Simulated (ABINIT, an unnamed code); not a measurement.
# Cd (Cadmium): electron-phonon coupling, part 6 of 6

Aim: phonons of metallic Cd (Cadmium) and how strongly they couple to the electrons.

ABINIT 10.8.3; DFT PBE, scalar-relativistic, plane waves, PseudoDojo norm-conserving pseudopotentials.

So far. Step 12 (Coupling on the Fermi surface): λ sums to 1.1 on the q mesh, where the acoustic modes at Γ count as zero, against 0.96 by tetrahedra; the strongest single coupling, 0.68, is that of mode 1 at q = (0.3333 0.3333 0).

**14. The same in the unnamed code**

A second program on the same cell, potentials, cutoff and meshes tests the implementation of the phonon response, not its convergence. Its couplings are summed in its own way.

This step: DFT PBE, scalar-relativistic, plane waves, PseudoDojo norm-conserving pseudopotentials (unnamed code).

Contents of input.yaml:

```yaml
crystal:
  lattice:
    - [3.0040358102, 0.0, 0.0]
    - [-1.5020179051, 2.6015713255, 0.0]
    - [0.0, 0.0, 5.9286877691]
  atoms:
    - { symbol: Cd, position: [0.3333333333, 0.6666666667, 0.25] }
    - { symbol: Cd, position: [0.6666666667, 0.3333333333, 0.75] }
kpoints:
  mp_grid: { grid: [12, 12, 6] }
hamiltonian:
  xc: pbe
  pseudopotentials: { kind: nc, accuracy: standard }
scf:
  occupations: { method: gaussian, width: 0.27211 }
output:
  eigenvalues: true
basis:
  ecutwfc: 1278.935
phonons:
  method: dfpt
  qmesh: [3, 3, 1]
  temperatures: { t_max: 1000, t_step: 50 }
  qpath:
    path:
      - [[0.0, 0.0, 0.0], [0.5, 0.0, 0.0], [0.33333333, 0.33333333, 0.0], [0.0, 0.0, 0.0], [0.0, 0.0, 0.5], [0.5, 0.0, 0.5], [0.33333333, 0.33333333, 0.5], [0.0, 0.0, 0.5]]
      - [[0.5, 0.0, 0.5], [0.5, 0.0, 0.0]]
      - [[0.33333333, 0.33333333, 0.5], [0.33333333, 0.33333333, 0.0]]
    npoints: 10
  electrical_resistivity: { temperatures: [77, 300], mesh: [24, 24, 12] }
```

Run with:

```bash
> dft run input.yaml --threads 16 --pin off --max-ram 32768MiB --backend cpu --events-out ev --progress --plain --runs-dir out
```

Numbers of over 12 decimals in the logs are rounded to 6 here.

Output:

```text
Warning: basis.ecutwfc = 1278.935 eV is below the records' recommended 1387.780699 eV, and the density's cutoff is lower with it unless basis.ecutrho_ratio is high enough to keep the records' density cutoff: compare with a run at a higher cutoff
Engine: dft, aarch64-unknown-linux-gnu
Pseudopotentials: kind: nc
Pseudopotential: Cd, nc, valence charge 20, recommended cutoff 1387.780699 eV (normal), Cd.nc.paw (PseudoDojo's, or run here from an input of PseudoDojo's; its table is named by hamiltonian.pseudopotentials.accuracy)
Functional definition: PBE
  parameter kappa = 0.804
  parameter beta = 0.066725
  exchange = pbe_x(kappa = kappa, mu = beta*pi^2/3)
  correlation = pbe_c(beta = beta)
Crystal: 2 atoms, lattice volume = 46.334 Å³
Basis set: ecut = 1278.935 eV, 4817 PW (Γ), exchange–correlation on 72×72×144 points (8 copies of the dense FFT grid, shifted against one another)
Bands: 24, of which v1, the nominal top of the filled ones, is band 20 counted from 1 (19 counted from 0)
Symmetry: 24 space group operations
k-points: 76 of 864
Non-local potential: Cd, projectors of the file, l = 0: 2, l = 1: 2, l = 2: 2
Initial density: superposition of atomic densities (chi_scale 0.1, normalization cell)
Initial wavefunctions: pseudopotential atomic-orbital guess
Functional: x = pbe(κ = 0.804, μ = 0.219515), c = pbe(β = 0.066725)
SCF iter   1: F=—  HF=-9542.238934 eV  |F-HF|=—  |Δ(HF+E_count)|=         —  Δρ=2.53e-2  dr2=3.81e-1  ethr=3.10e-3  ⟨swp⟩=5.7  Hψ=7500  notcnv=0
preconditioner: auto → Kerker (q_TF=auto, 2.662 Å⁻¹)  [metal: Δε(μ)=0.178 eV  Ē_g=12.575 eV  σ=0.272 eV  W_gap=0.35  n_scr=22 (ndim 8)  ℏωp=26.7 eV  f_vac=0.000  D(μ)=0.41/eV (n_scr^D=2)]
SCF iter   2: F=—  HF=-9542.166380 eV  |F-HF|=—  |Δ(HF+E_count)|=   7.26e-2  Δρ=1.45e-2  dr2=1.05e-1  ethr=9.54e-4  ⟨swp⟩=2.0  Hψ=3620  notcnv=0
SCF iter   3: F=—  HF=-9542.151009 eV  |F-HF|=—  |Δ(HF+E_count)|=   1.54e-2  Δρ=5.01e-3  dr2=1.27e-2  ethr=2.63e-4  ⟨swp⟩=2.1  Hψ=2912  notcnv=0
SCF iter   4: F=—  HF=-9542.150914 eV  |F-HF|=—  |Δ(HF+E_count)|=   9.48e-5  Δρ=9.18e-4  dr2=2.50e-4  ethr=3.18e-5  ⟨swp⟩=2.1  Hψ=2912  notcnv=0
SCF iter   5: F=—  HF=-9542.151127 eV  |F-HF|=—  |Δ(HF+E_count)|=   2.12e-4  Δρ=2.68e-4  dr2=1.98e-5  ethr=6.24e-7  ⟨swp⟩=2.1  Hψ=3618  notcnv=0
SCF iter   6: F=—  HF=-9542.151138 eV  |F-HF|=—  |Δ(HF+E_count)|=   1.15e-5  Δρ=6.36e-5  dr2=1.34e-6  ethr=4.95e-8  ⟨swp⟩=2.6  Hψ=3261  notcnv=0
SCF iter   7: F=—  HF=-9542.151558 eV  |F-HF|=—  |Δ(HF+E_count)|=   4.20e-4  Δρ=1.38e-5  dr2=5.49e-8  ethr=3.35e-9  ⟨swp⟩=2.4  Hψ=2851  notcnv=0
SCF iter   8: F=—  HF=-9542.151558 eV  |F-HF|=—  |Δ(HF+E_count)|=   6.92e-9  Δρ=2.30e-6  dr2=1.60e-9  ethr=1.37e-10  ⟨swp⟩=2.2  Hψ=2878  notcnv=0
SCF iter   9: F=—  HF=-9542.151558 eV  |F-HF|=—  |Δ(HF+E_count)|=  9.79e-10  Δρ=3.80e-7  dr2=4.56e-11  ethr=4.01e-12  ⟨swp⟩=2.0  Hψ=3254  notcnv=0
SCF iter  10: F=-9542.151558 eV  HF=-9542.151558 eV  |F-HF|=1.82e-12  |Δ(HF+E_count)|=  3.82e-11  Δρ=6.66e-8  dr2=1.37e-12  ethr=1.00e-12  ⟨swp⟩=7.5  Hψ=11007  notcnv=0
SCF 1 converged in 10 iterations: F = -9542.151558 eV  dr2 = 1.37e-12
NSCF: frozen V_eff on 76 k-points
WARN: eigensolver did not converge (k=1): 1 band(s) unlocked after 2 eigensolves, warm-restarted (20 sweeps on the last) at ethr=1.55e-12 eV (storage-precision floor; scheduled 1.00e-12 eV) (lowest unlocked band 23, counted from 0; max residual 9.13e-6 eV among the unlocked bands, 9.13e-6 eV over every band; other slots of this pass that fall short are told together in one closing line; warning suppressed until the next SCF loop or pass starts)
WARN: eigensolver did not converge in 2 slots of this pass, the one above among them; of largest residual over every band (k=5): 1 band(s) unlocked (lowest unlocked band 23, counted from 0; max residual 1.03e-5 eV among the unlocked bands, 1.03e-5 eV over every band); of lowest unlocked band (k=1): band 23
NSCF: frozen V_eff on 172 k-points
DFPT response loops at q = (0, 0, 0) (fractional): preconditioner auto → Kerker (q_TF=auto, 2.662 Å⁻¹) (partly filled bands, converged f_vac=0.000); β = 1.00, the filter's whole step (`scf.mixing.beta` (0.50) is not read by the response loops under this deck's `scf.mixing.preconditioner`; to damp them name `kerker` or `kerker_dos`, under which they read `scf.mixing.beta`, and type it under 1.00, their step now; both keys bind the ground state too); Broyden in place of MSR1
NSCF: frozen V_eff on 624 k-points
DFPT response loops at q = (0, 0.333333, 0) (fractional): mixed as the last ones told, above
NSCF: frozen V_eff on 624 k-points
DFPT response loops at q = (0.333333, 0.333333, 0) (fractional): mixed as the last ones told, above
SCF iter   1: F=—  HF=-9542.238934 eV  |F-HF|=—  |Δ(HF+E_count)|=         —  Δρ=2.53e-2  dr2=3.81e-1  ethr=3.10e-3  ⟨swp⟩=5.7  Hψ=7500  notcnv=0
SCF iter   2: F=—  HF=-9542.166380 eV  |F-HF|=—  |Δ(HF+E_count)|=   7.26e-2  Δρ=1.45e-2  dr2=1.05e-1  ethr=9.54e-4  ⟨swp⟩=2.0  Hψ=3620  notcnv=0
SCF iter   3: F=—  HF=-9542.151009 eV  |F-HF|=—  |Δ(HF+E_count)|=   1.54e-2  Δρ=5.01e-3  dr2=1.27e-2  ethr=2.63e-4  ⟨swp⟩=2.1  Hψ=2912  notcnv=0
SCF iter   4: F=—  HF=-9542.150914 eV  |F-HF|=—  |Δ(HF+E_count)|=   9.48e-5  Δρ=9.18e-4  dr2=2.50e-4  ethr=3.18e-5  ⟨swp⟩=2.1  Hψ=2912  notcnv=0
SCF iter   5: F=—  HF=-9542.151127 eV  |F-HF|=—  |Δ(HF+E_count)|=   2.12e-4  Δρ=2.68e-4  dr2=1.98e-5  ethr=6.24e-7  ⟨swp⟩=2.1  Hψ=3618  notcnv=0
SCF iter   6: F=—  HF=-9542.151138 eV  |F-HF|=—  |Δ(HF+E_count)|=   1.15e-5  Δρ=6.36e-5  dr2=1.34e-6  ethr=4.95e-8  ⟨swp⟩=2.6  Hψ=3261  notcnv=0
SCF iter   7: F=—  HF=-9542.151558 eV  |F-HF|=—  |Δ(HF+E_count)|=   4.20e-4  Δρ=1.38e-5  dr2=5.49e-8  ethr=3.35e-9  ⟨swp⟩=2.4  Hψ=2851  notcnv=0
SCF iter   8: F=—  HF=-9542.151558 eV  |F-HF|=—  |Δ(HF+E_count)|=   6.92e-9  Δρ=2.30e-6  dr2=1.60e-9  ethr=1.37e-10  ⟨swp⟩=2.2  Hψ=2878  notcnv=0
SCF iter   9: F=—  HF=-9542.151558 eV  |F-HF|=—  |Δ(HF+E_count)|=  9.79e-10  Δρ=3.80e-7  dr2=4.56e-11  ethr=4.01e-12  ⟨swp⟩=2.0  Hψ=3254  notcnv=0
SCF iter  10: F=-9542.151558 eV  HF=-9542.151558 eV  |F-HF|=0.00e0  |Δ(HF+E_count)|=  3.82e-11  Δρ=6.71e-8  dr2=1.39e-12  ethr=1.00e-12  ⟨swp⟩=3.8  Hψ=5638  notcnv=0
SCF 2 converged in 10 iterations: F = -9542.151558 eV  dr2 = 1.39e-12
NSCF: frozen V_eff on 427 k-points
SCF converged after 10 iterations
Free energy (F): -9542.151558 eV
Harris-Foulkes:  -9542.151558 eV  (|F-HF|=1.82e-12)
Internal energy: -9542.135822 eV  (E = F + TS)
E sigma→0 (E₀):  -9542.143690 eV
Entropy (-TS):   -0.015736 eV (-7.868 meV/atom)
Fermi energy:    13.557967 eV
--- Per-component energies (eV) ---
  E_band       = -831.472097
  E_kinetic    = 3338.897661
  E_local      = -8736.724856  (includes V_loc(G=0)·N_el)
  E_nonlocal   = 233.248577
  E_hartree    = 2739.992592
  E_xc         = -1317.818426
  E_vxc        = -1146.878742  (∫ρ·V_xc dr)
  E_ewald      = -5799.731371
  E_smearing   = -0.015736  (= −TS)
  E_closure    = 0.000000  (closes the sum)
  Σ components = -9542.151558   (vs F -9542.151558, Δ=0.00e0)
--- Band table (eV; the first three rows and the last of 76) ---
  k-point 0: bands = [... 16 lower, 5.1199, 5.1199, 5.1808, 10.0316, 10.6952, 22.4622, 26.6851, 27.5630]
  k-point 1: bands = [... 16 lower, 5.1105, 5.1105, 5.3277, 8.7803, 12.1919, 21.0900, 27.5715, 28.1458]
  k-point 2: bands = [... 16 lower, 5.0833, 5.0833, 5.7677, 7.5072, 14.1968, 18.7610, 27.6464, 28.1227]
  k-point 75: bands = [... 16 lower, 5.0743, 5.0743, 14.7856, 14.7856, 15.0424, 15.0424, 15.4446, 15.4446]
--- Phonons (Γ-DFPT): 2 representative perturbations + reference (Σ response iterations 8) ---
  ASR residual: 5.778e-5 → 0.000e0 eV/Å²; symmetrization residual: 1.010e-12 eV/Å²
  ASR residual per site (eV/Å²): 5.78e-5 5.78e-5
  Γ frequencies (cm⁻¹): 0.00 0.00 0.00 28.95 28.95 78.10
--- Phonons (arbitrary-q DFPT): 3 irreducible q on the 3×3×1 mesh ---
  q = [0.0000, 0.0000, 0.0000] (star 1, of the zone-centre solve; hermiticity 8.01e-13, symmetrization 4.03e-13): -0.00 0.00 0.00 28.95 28.95 78.10
  q = [0.0000, 0.3333, 0.0000] (star 6, 3 solved perturbations on 312 of 864 k-point pairs; hermiticity 1.29e-9, symmetrization 9.46e-10, the responses' own estimated error 1.4e-7 eV/Å²): 16.12 53.63 60.16 61.81 121.56 125.13
  q = [0.3333, 0.3333, 0.0000] (star 2, 2 solved perturbations in 436 linear systems a pass and spin channel, the states on 312 of 864 k-point pairs; hermiticity 1.29e-6, symmetrization 9.51e-7, the responses' own estimated error 1.9e-7 eV/Å²): 25.65 25.65 111.84 117.77 117.77 119.35
  sum rule: each row above includes the acoustic sum rule's correction from the zone centre's row sums; it moved no ω² by more than (0.37 cm⁻¹)²
  mesh force constants: q→R imaginary residual 0.00e0; ASR residual 5.778e-5 → 0.000e0 eV/Å²; symmetrization residual 3.553e-15 eV/Å²
  interpolated dispersion: 93 rows × 6 modes
  density of states and harmonic sums: on the 24×24×11 q-mesh, interpolated from the force constants of a 3×3×1 supercell (no non-analytic term)
  largest difference from the sums on the solved wave vectors: F 6.44e-2 eV, S 9.31e-5 and C_V 2.87e-5 eV/K
  zero-point energy: 0.027107 eV/cell   skipped modes (ω ≤ 0): 3   left out of the sums: 7.89e-5 of the cell's modes: C_V's classical limit lies that fraction below 3 k_B per atom; for a crystal, a wire or a layer, F and S can be off by more, and a phonons.interpolated_qmesh denser along its periods is the remedy for the sampling
--- Electrical resistivity: potentials and phonons of a 3×3×1 supercell ---
  scattering by harmonic phonons alone, with no dipole-dipole term; scattering by other electrons, impurities, surfaces and spin disorder is left out, and so is spin–orbit coupling
  the resistivity is that of a variational response, whose dependence on the energy is improved iteratively
  at the Fermi level of each mesh (of a tensor a third of its trace):
           mesh   spin    states/(eV spin)  plasma energy (eV)         λ      λ_tr    ħω_log (meV)
       24×24×12                     0.2561              7.6944    0.8184    0.7334           3.895
        12×12×6                     0.2568              7.7860    0.9108    0.7837           3.439
          6×6×3                     0.3290              7.8331    1.1540    1.0467           3.403
  resistivity on the deck's mesh, µΩ·cm:
     T (K)       trace/3  mesh converged            xx            yy            zz    lowest order   relaxation time
     77.00      3.3934e0              no      2.7760e0      2.7760e0      4.6282e0        3.5910e0          3.8057e0
    300.00      1.4198e1              no      1.1730e1      1.1730e1      1.9134e1        1.4953e1          1.5978e1
  mean free path at 77 K (of a tensor a third of its trace): 40.8 nm by what each carries, 38.0 by the Fermi surface alone
  Hall coefficient in a weak field at 77 K (a third of the trace): 3.086e-11 m³/C (as a tensor it moves by 18.6 % between the two finest meshes); by each state's relaxation time: 6.596e-11 m³/C; by a constant relaxation time: -2.771e-11 m³/C
  mean free path at 300 K (of a tensor a third of its trace): 9.64 nm by what each carries, 9.04 by the Fermi surface alone
  Hall coefficient in a weak field at 300 K (a third of the trace): 3.058e-11 m³/C (as a tensor it moves by 10.9 % between the two finest meshes); by each state's relaxation time: 6.356e-11 m³/C; by a constant relaxation time: -2.517e-11 m³/C
  the resistivity times a path that all electrons share, by the Fermi surface of the deck's mesh alone (a third of the trace): 1.222e-15 Ω·m²
  not converged in the mesh (λ; λ_tr; the resistivity at 77 K by 7.74 %; the resistivity at 300 K by 8.35 %): between neighbouring meshes, the two finest first, λ moves by 11.29 % and 26.71 %, λ_tr by 7.00 % and 32.34 % and the resistivity by up to 8.35 % and 32.01 %; an estimate, no bound, puts it up to 6.8e-8 % above the Boltzmann equation's exact value after up to 4 iterations (at most 30 are made, fewer where the estimate is under 1.0e-6 % of each spin channel's own resistivity)
  vibrations of 9 cells: unjudged by the run; compare a larger repeat
  the changes of the potential over all sites missed a rigid shift's by 0.00 % (the site terms' by 0.00 %)
  between the force constants' wavevectors the phonons are obtained by Fourier interpolation alone: along a vector of fewer than three repeats the shortest translation of the supercell is 5.929 Å, and under 7.510 Å the phonon self-energy is left out by default: enlarge phonons.supercell (under dfpt, phonons.qmesh)
```

Run time: 3 min. Hardware: 16 threads of Arm Neoverse N1, shared host; peak memory 3.6 GiB; 45 min of CPU time.

Read from the output:

| Quantity | Value |
| --- | --- |
| sum-rule residual before enforcement | 5.78e-5 eV/Å² |
| electron-phonon coupling constant | 0.8184 |
| logarithmic mean frequency weighted by the coupling | 45.2 K |
| highest optical zone-centre mode (no LO-TO term) | 78.1 cm⁻¹ |
| lowest optical zone-centre mode | 28.95 cm⁻¹ |
| lowest mode on the q mesh (acoustic ones at the zone centre apart) | 16.12 cm⁻¹ |

Alpha^2 F against phonon energy; read off at these points:

```csv
phonon energy (meV),alpha^2 F
0.50,0.00110
1.00,0.0360
1.50,0.0677
2.00,0.0931
2.50,0.159
3.00,0.368
3.50,0.346
4.00,0.316
4.22,0.354
4.50,0.296
5.00,0.219
5.50,0.189
6.00,0.164
6.50,0.149
7.00,0.112
7.50,0.0794
8.00,0.0643
8.50,0.0627
9.00,0.0646
9.50,0.0612
10.00,0.0515
10.50,0.0546
11.00,0.0563
11.50,0.0592
12.00,0.0602
12.50,0.0617
13.00,0.0586
13.50,0.0535
14.00,0.0453
14.50,0.0451
15.00,0.0798
15.50,0.162
15.94,0.207
16.00,0.206
16.50,0.112
17.00,0.0882
17.50,0.0404
```

**15. Side by side: ABINIT PseudoDojo and the unnamed code, PseudoDojo**

Worked out from the results:

```yaml
root_mean_square_difference: 0.06 cm⁻¹
largest_difference: 0.13 cm⁻¹
root_mean_square_difference_on_the_path: 0.1 cm⁻¹
largest_difference_on_the_path: 0.4 cm⁻¹
```

The 12 of 15 modes that differ most. Frequencies side by side:

```csv
q (reciprocal lattice),mode,ABINIT PseudoDojo (cm⁻¹),"unnamed code, PseudoDojo (cm⁻¹)"
0 0 0,4,28.86,28.95
0 0 0,5,28.86,28.95
0 0 0,6,78.12,78.1
0.3333 0 0,1,15.99,16.12
0.3333 0 0,2,53.58,53.63
0.3333 0 0,3,60.1,60.16
0.3333 0 0,4,61.75,61.81
0.3333 0 0,5,121.5,121.6
0.3333 0 0,6,125.1,125.1
0.3333 0.3333 0,1,25.57,25.65
0.3333 0.3333 0,2,25.57,25.65
0.3333 0.3333 0,3,111.8,111.8
```

The two runs side by side. Further quantities:

```csv
quantity,ABINIT PseudoDojo,"unnamed code, PseudoDojo"
λ,0.9569,0.818
ω_log (K),48,45.2
```

The interpolated bands of the two lie on top of each other.

At the solved wavevectors the largest difference (acoustic modes at Γ apart) is 0.1 % of the highest mode; λ differs by 17 %.

**16. Outcome**

| Item | Value |
| --- | --- |
| space group after relaxation | P6_3/mmc |
| volume per atom | 23.2 Å³ |
| highest optical zone-centre mode (no LO-TO term) | 78.1 cm⁻¹ |
| lowest optical zone-centre mode | 28.9 cm⁻¹ |
| q mesh | 3×3×1 |
| lowest mode on the q mesh (acoustic ones at the zone centre apart) | 16.0 cm⁻¹ |
| electron-phonon coupling constant | 0.957 |
| logarithmic mean frequency weighted by the coupling | 48 K |
| density of states at the Fermi level | 0.518 states/eV/cell |
| imaginary modes on the q mesh | none |
| largest difference from the unnamed code, PseudoDojo | 0.13 cm⁻¹ |

These meshes don't fix the electron-phonon coupling of Cd (Cadmium): λ on the q mesh runs from 0.82 to 1.1 with the way of summing. Cd (Cadmium) is dynamically stable on the 3×3×1 mesh; its spectrum reaches 144 cm⁻¹. At the PBE level the optical modes of Cd (Cadmium) at the zone centre run from 29 to 78 cm⁻¹. Along axes with an odd number of divisions the mesh misses the zone-boundary points at one half, where instabilities often lie; those are only interpolated. The base run prints -0.75 GPa, mostly the error of a finite basis; the relaxation, with a smoothed and higher cutoff, had brought the cell to rest. λ is 0.96 by tetrahedra on the dense mesh and 0.82 by the unnamed code's sums without a broadening; neither is converged in the meshes. ABINIT PseudoDojo and the unnamed code, PseudoDojo agree to 0.13 cm⁻¹ (0.1 % of the highest mode compared) on all solved modes but the acoustic ones at Γ. These are harmonic frequencies at zero temperature: anharmonic shifts and linewidths and thermal expansion are left out. In a metal the frequencies hang on the k mesh and the smearing, most of all near Kohn anomalies. The unnamed code warns that the cutoff lies 8 % under the one recommended for these files; agreement at one cutoff is not convergence. The q mesh stands for a supercell only 5.9 Å across, so branches between the solved wavevectors are rough.

[Host names and launcher messages were left out of these logs when they were recorded.]

[Logs are printed without paths, hosts, clocks, repeated set-up lines and the standing remarks that a program may print on its own settings, such as how far it seeks lower states.]

[Hosts, paths, dates, database ids (printed as entryN), source tags and the programs' standing remarks are cut or masked in the printed files.]
